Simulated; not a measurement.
**What AlAu (Pm-3m) distorts into**

Aim: this structure of AlAu (Pm-3m) is to be tested for unstable modes, and one is followed downhill.

Calculated with an electronic-structure code; DFT PBEsol, scalar-relativistic, plane waves, PAW; PAW set soft_1.

## (1) Starting point

It takes space group Pm-3m (No. 221, cubic). The conventional cell has a = 3.177 Å, b = 3.177 Å, c = 3.177 Å, α = 90.00°, β = 90.00°, γ = 90.00°. Nearest to Al lie 8 Au at 2.75 Å. Au has 8 Al at 2.75 Å nearest. Farther neighbours are not listed.

Structure file:

```cif
data_structure
_symmetry_space_group_name_H-M 'P 1'
_symmetry_Int_Tables_number 1
_cell_length_a 3.1774
_cell_length_b 3.1774
_cell_length_c 3.1774
_cell_angle_alpha 90.000
_cell_angle_beta 90.000
_cell_angle_gamma 90.000
_cell_volume 32.08
loop_
_atom_site_label
_atom_site_type_symbol
_atom_site_fract_x
_atom_site_fract_y
_atom_site_fract_z
_atom_site_occupancy
Al1 Al 0.00000 0.00000 0.00000 1
Au2 Au 0.50000 0.50000 0.50000 1
```

## (2) Phonons on a q mesh

The cell comes from relaxations at this level that are not shown. Stability and thermal properties need the whole zone. Linear response on a 4×4×4 q mesh gives force constants as far as a supercell of that size would.

input.yaml reads:

```yaml
crystal:
  lattice:
    - [3.1773803787, 0.0, 0.0]
    - [0.0, 3.1773803787, 0.0]
    - [0.0, 0.0, 3.1773803787]
  atoms:
    - { symbol: Al, position: [0.0, 0.0, 0.0] }
    - { symbol: Au, position: [0.5, 0.5, 0.5] }
kpoints:
  mp_grid: { grid: [16, 16, 16] }
hamiltonian:
  xc: pbesol
  pseudopotentials: { kind: paw, paw: { folder: soft_1 }, xc_functional: pbe }
scf:
  occupations: { method: methfessel_paxton, width: 0.2 }
output:
  eigenvalues: true
phonons:
  method: dfpt
  qmesh: [4, 4, 4]
  temperatures: { t_max: 1000, t_step: 50 }
  qpath:
    path:
      - [[0.0, 0.0, 0.0], [0.0, 0.5, 0.0], [0.5, 0.5, 0.0], [0.0, 0.0, 0.0], [0.5, 0.5, 0.5], [0.0, 0.5, 0.0]]
      - [[0.5, 0.5, 0.5], [0.5, 0.5, 0.0]]
    npoints: 10
```

The run is started by

```sh
dft run input.yaml --threads 4 --pin off --max-ram 10240MiB --backend cpu --events-out ev --progress --plain --runs-dir out
```

Numbers of over 12 decimals in the logs are rounded to 6 here.

What it wrote:

```text
Engine: dft, x86_64-unknown-linux-gnu
Pseudopotentials: kind: paw
Pseudopotential: Al, paw, valence charge 3, recommended cutoff 420 eV (normal), soft_1/Al.paw
Pseudopotential: Au, paw, valence charge 19, recommended cutoff 420 eV (normal), soft_1/Au.paw
Functional definition: PBEsol
  exchange = pbesol_x
  correlation = pbesol_c
Crystal: 2 atoms, lattice volume = 32.078 Å³
Basis set: ecut = 420 eV, 619 PW (Γ), exchange–correlation on 48×48×48 points (8 copies of the dense FFT grid, shifted against one another)
Bands: 15, of which v1, the nominal top of the filled ones, is band 11 counted from 1 (10 counted from 0)
Symmetry: 48 space group operations
k-points: 165 of 4096
Non-local potential: Al, projectors of the file, l = 0: 2, l = 1: 2, l = 2: 1
Non-local potential: Au, projectors of the file, l = 0: 3, l = 1: 2, l = 2: 2, l = 3: 1
PAW form: soft (Blöchl's): semilocal exchange-correlation on the pseudo side does not see the compensation charge
PAW frozen core: Al, regenerated for the run's functional, and the local potential with it (the file was generated under x = pbe(κ = 0.804, μ = 0.219515), c = pbe(β = 0.066725))
PAW frozen core: Au, regenerated for the run's functional, and the local potential with it (the file was generated under x = pbe(κ = 0.804, μ = 0.219515), c = pbe(β = 0.066725))
PAW one-centre angular grid: Al, 110 points (default); XC on 64 Gauss nodes
PAW one-centre angular grid: Au, 590 points (default); XC on 64 Gauss nodes
Initial density: superposition of atomic densities (chi_scale 0.1, normalization cell, long waves kept (reshape's long-wave potential 0.00 eV rms))
Initial wavefunctions: pseudopotential atomic-orbital guess
Functional: x = pbesol(κ = 0.804, μ = 0.123457), c = pbesol(β = 0.046)
SCF iter   1: F=—  HF=-13535.312844 eV  |F-HF|=—  |Δ(HF+E_count)|=         —  Δρ=1.12e-1  dr2=5.38e0  ethr=3.10e-3  ⟨swp⟩=4.1  Hψ=11231  notcnv=0
preconditioner: auto → none  [metal: Δε(μ)=0.009 eV  Ē_g=9.459 eV  σ=0.200 eV  W_gap=0.04  n_scr=6 (ndim 8)  ℏωp=24.5 eV  f_vac=0.000  D(μ)=0.86/eV (n_scr^D=6)  sad-step TF]
SCF iter   2: F=—  HF=-13534.481666 eV  |F-HF|=—  |Δ(HF+E_count)|=   8.31e-1  S|Δr|=    0.00e0  Δρ=6.62e-2  dr2=1.99e0  ethr=3.10e-3  ⟨swp⟩=2.7  Hψ=5290  notcnv=0  defer=6
SCF iter   3: F=—  HF=-13533.964081 eV  |F-HF|=—  |Δ(HF+E_count)|=   5.18e-1  S|Δr|=    0.00e0  Δρ=6.30e-3  dr2=2.08e-2  ethr=3.10e-3  ⟨swp⟩=2.1  Hψ=4270  notcnv=0  defer=6
SCF iter   4: F=—  HF=-13533.959179 eV  |F-HF|=—  |Δ(HF+E_count)|=   4.90e-3  S|Δr|=    0.00e0  Δρ=1.20e-3  dr2=5.01e-4  ethr=9.47e-5  ⟨swp⟩=2.1  Hψ=4695  notcnv=0  defer=6
SCF iter   5: F=—  HF=-13533.959066 eV  |F-HF|=—  |Δ(HF+E_count)|=   1.13e-4  S|Δr|=    0.00e0  Δρ=2.11e-4  dr2=1.81e-5  ethr=2.28e-6  ⟨swp⟩=2.4  Hψ=3473  notcnv=0  defer=6
SCF iter   6: F=—  HF=-13533.959063 eV  |F-HF|=—  |Δ(HF+E_count)|=   3.85e-6  S|Δr|=    0.00e0  Δρ=1.07e-5  dr2=6.07e-8  ethr=8.25e-8  ⟨swp⟩=2.2  Hψ=3489  notcnv=0  defer=6
SCF iter   7: F=—  HF=-13533.959062 eV  |F-HF|=—  |Δ(HF+E_count)|=   2.22e-7  S|Δr|=    0.00e0  Δρ=8.88e-7  dr2=1.32e-10  ethr=2.76e-10  ⟨swp⟩=2.1  Hψ=3636  notcnv=0  defer=6
SCF iter   8: F=-13533.959062 eV  HF=-13533.959062 eV  |F-HF|=3.64e-12  |Δ(HF+E_count)|=  6.37e-11  S|Δr|=    0.00e0  Δρ=1.57e-7  dr2=9.30e-12  ethr=1.00e-12  ⟨swp⟩=6.3  Hψ=11643  notcnv=0
the search or the solves at the SCF's close seem to have found levels that the self-consistency loop had missed (the run counts 1). By its estimate they hold under 1e-12 electrons; where the run keeps them, the occupations were computed again with them
SCF 1 converged in 8 iterations: F = -13533.959062 eV  dr2 = 9.30e-12
  greatest PAW one-centre occupation: 1.000 electrons in one spin orbital (limit 2), on the Au atom at site 1 (counted from 0), in its partial waves of l = 0
Initial density: read from a saved state, or passed on in memory by an earlier SCF of this step, an earlier step, the calling program or the single point that the run made first
iter 1 solved again at ethr=2.50e-9 eV; its pass at ethr=3.10e-3 eV (dr2=5.51e-7 eV) is discarded
SCF iter   1: F=—  HF=-13533.959062 eV  |F-HF|=—  |Δ(HF+E_count)|=         —  Δρ=1.66e-7  dr2=1.01e-11  ethr=2.50e-9  ⟨swp⟩=4.1  Hψ=19971  notcnv=0
preconditioner: auto → none  [metal: Δε(μ)=0.011 eV  Ē_g=10.369 eV  σ=0.200 eV  W_gap=0.05  n_scr=6 (ndim 8)  ℏωp=24.5 eV  f_vac=0.000  D(μ)=0.78/eV (n_scr^D=6)]
SCF iter   2: F=-13533.959062 eV  HF=-13533.959062 eV  |F-HF|=3.64e-12  |Δ(HF+E_count)|=   6.72e-8  S|Δr|=    0.00e0  Δρ=1.38e-7  dr2=5.05e-12  ethr=1.00e-12  ⟨swp⟩=2.6  Hψ=9888  notcnv=0
SCF 2 converged in 2 iterations: F = -13533.959062 eV  dr2 = 5.05e-12
phonons: the bands overlap, so this run is a metal and interpolates without the dipole-dipole term. If the crystal is really an insulator or semiconductor, its LO-TO splitting is missing
NSCF: frozen V_eff on 165 k-points
NSCF: frozen V_eff on 405 k-points
DFPT response loops at q = (0, 0, 0) (fractional): preconditioner auto → Kerker (q_TF=auto, 2.562 Å⁻¹) (partly filled bands, converged f_vac=0.000); β = 1.00, the filter's whole step (`scf.mixing.beta` (0.50) is not read by the response loops under this deck's `scf.mixing.preconditioner`; to damp them name `kerker` or `kerker_dos`, under which they read `scf.mixing.beta`, and type it under 1.00, their step now; both keys bind the ground state too); Broyden in place of MSR1
NSCF: frozen V_eff on 2592 k-points
DFPT response loops at q = (0, 0, 0.25) (fractional): mixed as the last ones told, above
NSCF: frozen V_eff on 1458 k-points
DFPT response loops at q = (0, 0, -0.5) (fractional): mixed as the last ones told, above
NSCF: frozen V_eff on 4608 k-points
DFPT response loops at q = (0, 0.25, 0.25) (fractional): mixed as the last ones told, above
NSCF: frozen V_eff on 2592 k-points
DFPT response loops at q = (0, 0.25, -0.5) (fractional): mixed as the last ones told, above
NSCF: frozen V_eff on 1458 k-points
DFPT response loops at q = (0, -0.5, -0.5) (fractional): mixed as the last ones told, above
NSCF: frozen V_eff on 4352 k-points
DFPT response loops at q = (0.25, 0.25, 0.25) (fractional): mixed as the last ones told, above
NSCF: frozen V_eff on 4608 k-points
DFPT response loops at q = (0.25, 0.25, -0.5) (fractional): mixed as the last ones told, above
NSCF: frozen V_eff on 2592 k-points
DFPT response loops at q = (0.25, -0.5, -0.5) (fractional): mixed as the last ones told, above
NSCF: frozen V_eff on 810 k-points
DFPT response loops at q = (-0.5, -0.5, -0.5) (fractional): mixed as the last ones told, above
SCF converged after 8 iterations
Stability not checked: this state was not tested for a lower state beside it, because cold or Methfessel-Paxton smearing, or corrected tetrahedra, fill the levels in a way that the test cannot read (fill_not_monotonic; see scf.lower_state_search)
Free energy (F): -13533.959062 eV
Harris-Foulkes:  -13533.959062 eV  (|F-HF|=3.64e-12)
Internal energy: -13533.958621 eV  (E = F + TS)
E sigma→0 (E₀):  -13533.958952 eV
Entropy (-TS):   -0.000441 eV (-0.221 meV/atom)
Fermi energy:    15.997068 eV
--- Per-component energies (eV) ---
  E_band       = -291.930362
  E_kinetic    = 601.460001
  E_local      = -2409.630157  (includes V_loc(G=0)·N_el)
  E_nonlocal   = 108.376199
  E_hartree    = 1050.123706
  E_xc         = -253.020458
  E_vxc        = -292.482957  (∫ρ·V_xc dr)
  E_paw        = -10045.635442  (= ΣΔE_a)
  E_vpaw       = -399.902275  (= ΣTr[D̂ρ^β])
  E_aug_tail   = 0.001591  (compensation charges beyond the density's cutoff)
  E_ewald      = -2585.962729
  E_core_change = 0.328666  (= ΣΔE_core)
  E_smearing   = -0.000441  (= −TS)
  E_closure    = 0.000000  (closes the sum)
  Σ components = -13533.959062   (vs F -13533.959062, Δ=0.00e0)
--- Band table (eV; the first three rows and the last of 165) ---
  k-point 0: bands = [... 7 lower, 11.0934, 11.0934, 11.0934, 18.7742, 18.7742, 18.7742, 23.0628, 23.3926]
  k-point 1: bands = [... 7 lower, 11.0496, 11.0496, 11.0980, 18.2425, 18.8788, 18.8788, 23.2120, 23.3161]
  k-point 2: bands = [... 7 lower, 10.9292, 10.9292, 11.1113, 17.1279, 19.1817, 19.1817, 23.1020, 23.3282]
  k-point 164: bands = [... 7 lower, 12.0463, 12.0463, 15.6239, 16.7183, 16.7183, 16.7183, 18.2421, 19.6988]
--- Phonons (Γ-DFPT): 2 representative perturbations + reference (Σ response iterations 7) ---
  ASR residual: 1.262e-4 → 0.000e0 eV/Å²; symmetrization residual: 6.966e-8 eV/Å²
  ASR residual per site (eV/Å²): 8.37e-6 1.26e-4
  Γ frequencies (cm⁻¹): 0.00 0.00 0.00 158.15 158.15 158.15
--- Phonons (arbitrary-q DFPT): 10 irreducible q on the 4×4×4 mesh ---
  q = [0.0000, 0.0000, 0.0000] (star 1, of the zone-centre solve; hermiticity 6.38e-8, symmetrization 2.22e-12): -0.00 -0.00 0.00 158.15 158.15 158.15
  q = [0.0000, 0.0000, 0.2500] (star 6, 4 solved perturbations in 4032 linear systems a pass and spin channel, the states on 1296 of 4096 k-point pairs; hermiticity 5.69e-7, symmetrization 3.31e-14): 22.70 22.70 64.93 170.86 170.86 224.96
  q = [0.0000, 0.0000, -0.5000] (star 3, 4 solved perturbations in 2268 linear systems a pass and spin channel, the states on 729 of 4096 k-point pairs; hermiticity 9.31e-14, symmetrization 3.41e-13): 30.90 30.90 79.73 178.55 178.55 283.16
  q = [0.0000, 0.2500, 0.2500] (star 12, 4 solved perturbations in 7056 linear systems a pass and spin channel, the states on 2304 of 4096 k-point pairs; hermiticity 5.05e-7, symmetrization 1.97e-13): -10.79 26.01 68.62 172.90 201.24 240.25
  q = [0.0000, 0.2500, -0.5000] (star 12, 6 solved perturbations on 1296 of 4096 k-point pairs; hermiticity 6.96e-7, symmetrization 5.01e-14): 20.17 49.13 49.29 172.48 212.06 256.53
  q = [0.0000, -0.5000, -0.5000] (star 3, 4 solved perturbations in 2268 linear systems a pass and spin channel, the states on 729 of 4096 k-point pairs; hermiticity 1.43e-6, symmetrization 3.16e-13): -42.52 -42.52 -23.08 163.78 234.72 234.72
  q = [0.2500, 0.2500, 0.2500] (star 8, 2 solved perturbations on 2176 of 4096 k-point pairs; hermiticity 5.90e-7, symmetrization 2.96e-12): 39.43 39.43 49.03 200.42 200.42 230.78
  q = [0.2500, 0.2500, -0.5000] (star 12, 4 solved perturbations in 7056 linear systems a pass and spin channel, the states on 2304 of 4096 k-point pairs; hermiticity 6.23e-7, symmetrization 1.42e-12): 32.51 34.80 54.60 200.75 207.11 237.89
  q = [0.2500, -0.5000, -0.5000] (star 6, 4 solved perturbations in 4032 linear systems a pass and spin channel, the states on 1296 of 4096 k-point pairs; hermiticity 6.16e-7, symmetrization 3.12e-13): 36.64 36.64 58.27 197.29 226.95 226.95
  q = [-0.5000, -0.5000, -0.5000] (star 1, 2 solved perturbations on 405 of 4096 k-point pairs; hermiticity 3.69e-13, symmetrization 1.59e-12): 69.40 69.40 69.40 219.86 219.86 219.86
  sum rule: each row above includes the acoustic sum rule's correction from the zone centre's row sums; it moved no ω² by more than (0.42 cm⁻¹)²
  mesh force constants: q→R imaginary residual 4.58e-18; ASR residual 1.262e-4 → 0.000e0 eV/Å²; symmetrization residual 1.776e-15 eV/Å²
  interpolated dispersion: 62 rows × 6 modes
  density of states and harmonic sums: on the 20×20×20 q-mesh, interpolated from the force constants of a 4×4×4 supercell (no non-analytic term)
  largest difference from the sums on the solved wave vectors: F 6.14e-2 eV, S 7.42e-5 and C_V 1.34e-5 eV/K
  zero-point energy: 0.045748 eV/cell   skipped modes (ω ≤ 0): 86, of them read as no rigid motion or as one in doubt: 83 (2.259e-1 modes/cell left out, lowest -42.52 cm⁻¹)   left out of the sums: 3.77e-2 of the cell's modes: C_V's classical limit lies that fraction below 3 k_B per atom; for a crystal, a wire or a layer, F and S can be off by more, and a phonons.interpolated_qmesh denser along its periods is the remedy for the sampling
```

Wall time 3.6 min (4 threads of Intel Xeon 6975P-C (Granite Rapids), shared host); peak memory 2.5 GiB; 14 min of CPU time.

This step gave:

```
volume per atom                                         : 16.04 Å³
gap on the k-mesh                                       : 0 eV
sum-rule residual before enforcement                    : 1.26e-4 eV/Å²
lowest frequency on the path                            : -42.52 cm⁻¹
point group                                             : m-3m
highest frequency on the path or at a solved wavevector : 283.2 cm⁻¹
highest optical mode at the zone centre (no LO-TO term) : 158.2 cm⁻¹
lowest optical zone-centre mode                         : 158.2 cm⁻¹
lowest mode on the q mesh (acoustic modes at Γ apart)   : -42.52 cm⁻¹
```

Frequencies (cm⁻¹) solved at each irreducible wavevector; negative means imaginary. Frequencies by wavevector, by row:

```csv
q in reciprocal lattice units,star,mode 1,mode 2,mode 3,mode 4,mode 5,mode 6
0 0 0,1,0,0,0,158.2,158.2,158.2
0 0 0.25,6,22.7,22.7,64.9,170.9,170.9,225
0 0 -0.5,3,30.9,30.9,79.7,178.6,178.6,283.2
0 0.25 0.25,12,-10.8,26,68.6,172.9,201.2,240.2
0 0.25 -0.5,12,20.2,49.1,49.3,172.5,212.1,256.5
0 -0.5 -0.5,3,-42.5,-42.5,-23.1,163.8,234.7,234.7
0.25 0.25 0.25,8,39.4,39.4,49,200.4,200.4,230.8
0.25 0.25 -0.5,12,32.5,34.8,54.6,200.8,207.1,237.9
0.25 -0.5 -0.5,6,36.6,36.6,58.3,197.3,226.9,226.9
-0.5 -0.5 -0.5,1,69.4,69.4,69.4,219.9,219.9,219.9
```

Interpolated from a 4×4×4 q mesh. The phonon branches at the labelled points (cm⁻¹):

```csv
point,branch 1,branch 2,branch 3,branch 4,branch 5,branch 6
Γ,0,0,0,158,158,158
halfway,23,23,65,171,171,225
X,31,31,80,178,178,283
halfway,20,49,49,172,212,256
M,-42,-42,-23,164,235,235
halfway,-11,26,69,173,201,240
Γ,0,0,0,158,158,158
halfway,39,39,49,200,200,231
R,69,69,69,220,220,220
halfway,32,35,55,201,207,238
X,31,31,80,178,178,283
jump to R,69,69,69,220,220,220
halfway,37,37,58,197,227,227
M,-42,-42,-23,164,235,235
```

The phonon branches as a text plot (rows in cm⁻¹):

```
    276 |      ****                                    ***
    263 |     *    *                                  *
    249 |    *      **    ***                        *
    236 |             ****   *          *          **         ***
    222 |   *       **   **   *        * **********       ****
    209 |          *       **  *     **  ***      ***      **
    195 |         *          **     *  **           ***      *
    181 |  *  *****            **    **                ***    *
    168 |*****     *************** **                          **
    154 |**                      ***
    141 |
    127 |
    114 |
    100 |
     86 |       *                                        *
     73 |    *** **        ***               *****     ** **
     59 |   *      *      *   **     ***   ***   **** *    ***
     46 |  *      ***           *   *   *****     *  ***    *
     32 | *   ***** **   *   *   * *   *           *******   **
     19 |* ***     **     *** ***    **                        *
      5 |**          *           ** *
     -9 |            *   * **** ** *
    -22 |             *** *    *                              * *
    -36 |             ****                                     **
         Γ      X      M          Γ            R        X|R     M
```

Symmetry leaves 10 wavevectors to solve. The lowest mode among them, the acoustic zeros apart, lies at q = (0, -0.5, -0.5) and is imaginary, 42.5i cm⁻¹, so the energy falls along it.

## (3) The mode frozen in, largest atomic shift 0 Å

The mode followed lies at q = (0, -0.5, -0.5) with frequency 23.1i cm⁻¹, one of the unstable modes though not the softest. At small amplitude the distorted cell has space group no. 129 by a symmetry search on the positions. The undistorted cell that holds it gives the zero of energy on the same k mesh.

System of this step: AlAu. It takes space group Pm-3m (No. 221, cubic). The conventional cell has a = 3.177 Å, b = 3.177 Å, c = 3.177 Å, α = 90.00°, β = 90.00°, γ = 90.00°. Nearest to Al lie 8 Au at 2.75 Å. Au has 8 Al at 2.75 Å nearest. Farther neighbours are not listed.

input.yaml, the sections that differ from step 2:

```yaml
crystal:
  lattice:
    - [-3.1773803787, 0.0, 0.0]
    - [0.0, -3.1773803787, -3.1773803787]
    - [0.0, -3.1773803787, 3.1773803787]
  atoms:
    - { symbol: Al, position: [0.0, 0.0, 0.0] }
    - { symbol: Al, position: [0.0, 0.5, 0.5] }
    - { symbol: Au, position: [0.5, 0.0, 0.5] }
    - { symbol: Au, position: [0.5, 0.5, 0.0] }
kpoints:
  mp_grid: { grid: [14, 10, 10] }
output:
  forces: true
  stress: true
  eigenvalues: true
# hamiltonian, scf: as in step 2
# phonons: removed
```

What it wrote:

```text
[...]
Crystal: 4 atoms, lattice volume = 64.156 Å³
Basis set: ecut = 420 eV, 1243 PW (Γ), exchange–correlation on 48×64×64 points (8 copies of the dense FFT grid, shifted against one another)
Bands: 27, of which v1, the nominal top of the filled ones, is band 22 counted from 1 (21 counted from 0)
Symmetry: 32 space group operations
[...]
k-points: 168 of 1400
[...]
k-point 0: bands = [... 18 lower, 11.9942, 12.2445, 12.2445, 14.6744, 16.8746, 18.7742, 18.7742, 18.7745, ... 1 higher]
  k-point 1: bands = [... 18 lower, 11.5365, 11.8010, 12.7481, 15.0644, 17.1318, 18.4394, 18.5276, 18.9085, ... 1 higher]
  k-point 2: bands = [... 18 lower, 11.0235, 11.0758, 13.3994, 15.5433, 17.7563, 17.9268, 18.0187, 19.2984, ... 1 higher]
  k-point 167: bands = [... 18 lower, 12.2439, 12.2439, 12.2454, 12.2454, 14.6740, 14.6740, 16.8741, 16.8741, ... 1 higher]
[key lines of the parts left out:]
SCF converged after 8 iterations
Free energy (F): -27067.922129 eV
Fermi energy:    15.984981 eV
P = ⅓ Tr σ = -0.0831 GPa (-0.831 kbar)
```

Run time: 2.2 s. Hardware: 4 threads; peak memory 0.54 GiB; 7.7 s of CPU time.

This step gave:

```
pressure                         : -0.08309 GPa
energy from the undistorted cell : 0 meV/atom
```

The run ends at a pressure of -0.08 GPa.

## (4) The mode frozen in, largest atomic shift 0.22 Å

The atoms are moved along the unstable eigenvector, the largest shift by 0.22 Å, with the cell fixed.

input.yaml: that of step 3 with these lines changed.

```diff
@@ -8,4 +8,4 @@
     - { symbol: Al, position: [0.0, 0.5, 0.5] }
-    - { symbol: Au, position: [0.5, 0.0, 0.5] }
-    - { symbol: Au, position: [0.5, 0.5, 0.0] }
+    - { symbol: Au, position: [0.569239428, 0.0, 0.5] }
+    - { symbol: Au, position: [0.430760572, 0.5, 0.0] }
 kpoints:
```

What it wrote:

```text
[...]
Crystal: 4 atoms, lattice volume = 64.156 Å³
Basis set: ecut = 420 eV, 1243 PW (Γ), exchange–correlation on 48×64×64 points (8 copies of the dense FFT grid, shifted against one another)
Bands: 27, of which v1, the nominal top of the filled ones, is band 22 counted from 1 (21 counted from 0)
Symmetry: 16 space group operations
[...]
k-points: 168 of 1400
[...]
k-point 0: bands = [... 18 lower, 11.8005, 12.3230, 12.3230, 14.2953, 16.9307, 18.7892, 18.7892, 19.4706, ... 1 higher]
  k-point 1: bands = [... 18 lower, 11.4226, 11.7917, 12.7535, 14.7838, 17.1802, 18.4592, 18.5543, 19.5485, ... 1 higher]
  k-point 2: bands = [... 18 lower, 10.9225, 10.9878, 13.4119, 15.3876, 17.7799, 17.9746, 18.0390, 19.7750, ... 1 higher]
  k-point 167: bands = [... 18 lower, 12.4832, 12.4832, 12.5246, 12.5246, 14.7575, 14.7575, 16.7073, 16.7073, ... 1 higher]
[key lines of the parts left out:]
SCF converged after 8 iterations
Free energy (F): -27067.935824 eV
Fermi energy:    15.989591 eV
P = ⅓ Tr σ = 1.3961 GPa (13.961 kbar)
```

Elapsed: 2.1 s, on 4 threads; peak memory 0.54 GiB; 7.5 s of CPU time.

This step gave:

```
pressure                         : 1.396 GPa
energy from the undistorted cell : -3.494 meV/atom
```

The energy, extrapolated to zero smearing, is -3.49 meV/atom against the undistorted cell.

The run ends at a pressure of 1.40 GPa, with forces up to 0.0091 eV/Å.

[end of part 1 of 3]

[Logs are printed without paths, hosts, clocks, repeated set-up lines and the standing remarks that a program may print on its own settings, such as how far it seeks lower states.]

[Hosts, paths, dates, database ids (printed as entryN), source tags and the programs' standing remarks are cut or masked in the printed files.]
